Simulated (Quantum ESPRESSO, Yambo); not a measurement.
Related calculations, starting from BN (R3m).

It takes space group R3m (No. 160, trigonal). Conventional cell: a = 2.502 Å, b = 2.502 Å, c = 10.119 Å, α = 90.00°, β = 90.00°, γ = 120.00°. Nearest to B lie 3 N at 1.44 Å. Nearest to N lie 3 B at 1.44 Å. Farther neighbours and most contacts between anions are not listed.

```xyz
2
Lattice="1.2511 0.7223 3.3729 -1.2511 0.7223 3.3729 0.0000 -1.4447 3.3729" Properties=species:S:1:pos:R:3 pbc="T T T"
B     0.0000    0.0000   10.1155
N     0.0000    0.0000    3.3672
```

The cell and positions are those that the Materials Project relaxed with its own functionals (PBE, PBE+U or r2SCAN), kept fixed. This is not the form that BN usually takes at ambient conditions.

Binding of the lowest exciton below the direct gap on several meshes. The term is the screened Coulomb energy of one cell of the mesh. Program: Yambo 5.3.0.

```tsv
run	mesh cell's Coulomb term (eV)	binding (eV)
14×14×14	0.2815	0.954
12×12×12	0.3284	0.894
8×8×8	0.4915	1.165
6×6×6	0.6576	1.127
4×4×4	0.9907	1.308
```

Q: Fit the values against the mesh cell's Coulomb term by a straight line and predict the withheld run, 10×10×10 (mesh cell's Coulomb term = 0.3941). How good is the prediction?

Least squares: the means are x = 0.5499 and y = 1.089 eV; Σ(x − x̄)(y − ȳ) = 0.1758 and Σ(x − x̄)² = 0.3304, so the slope is 0.5319.

binding: 0.797 +0.5319 x eV, with an r.m.s. residual of 0.060 eV. It predicts 1.007 eV; the run gave 1.063 eV, a miss of +0.056 eV, 14 % of the range of the series. The form holds roughly.

With all rows in place the slope between neighbours lies between -1.27 and +2.574, so the series is no line and its intercept is not to be trusted.

Limits: not at the basis limit; coarse k mesh.

Measured cost of this study's runs, whether or not they are used above (LDA, BN, 2 atoms, cutoff 72 Ry), all on 8 MPI ranks of AMD EPYC 7B13 (Zen 3), shared host:

| program | run | k-mesh | bands | wall time |
| --- | --- | --- | --- | --- |
| Quantum ESPRESSO's pw.x | SCF | 10×10×10 | – | 3.9 s |
| Quantum ESPRESSO's pw.x | states at fixed density | 6×6×6 | 12 | 1.8 s |
| Quantum ESPRESSO's pw.x | states at fixed density | 8×8×8 | 12 | 2.5 s |
| Quantum ESPRESSO's pw.x | states at fixed density | 10×10×10 | 12 | 3.2 s |
| Quantum ESPRESSO's pw.x | states at fixed density | 12×12×12 | 12 | 4.6 s |
| Quantum ESPRESSO's pw.x | states at fixed density | 14×14×14 | 12 | 5.4 s |

Each time is that of one step. Some steps read the files of earlier runs, which need not all be listed here.

[Paths, hosts, dates, memory and timing lines, banners, echoed tables and standing remarks are left out of the program output.]

[Logs are printed without paths, hosts, clocks, repeated set-up lines and the standing remarks that a program may print on its own settings, such as how far it seeks lower states.]

[Runs of the session that timed out or met a known fault of the program may be left out.]

[Hosts, paths, dates, database ids (printed as entryN), source tags and the programs' standing remarks are cut or masked in the printed files.]

[This study's Quantum ESPRESSO runs used version 7.5.]
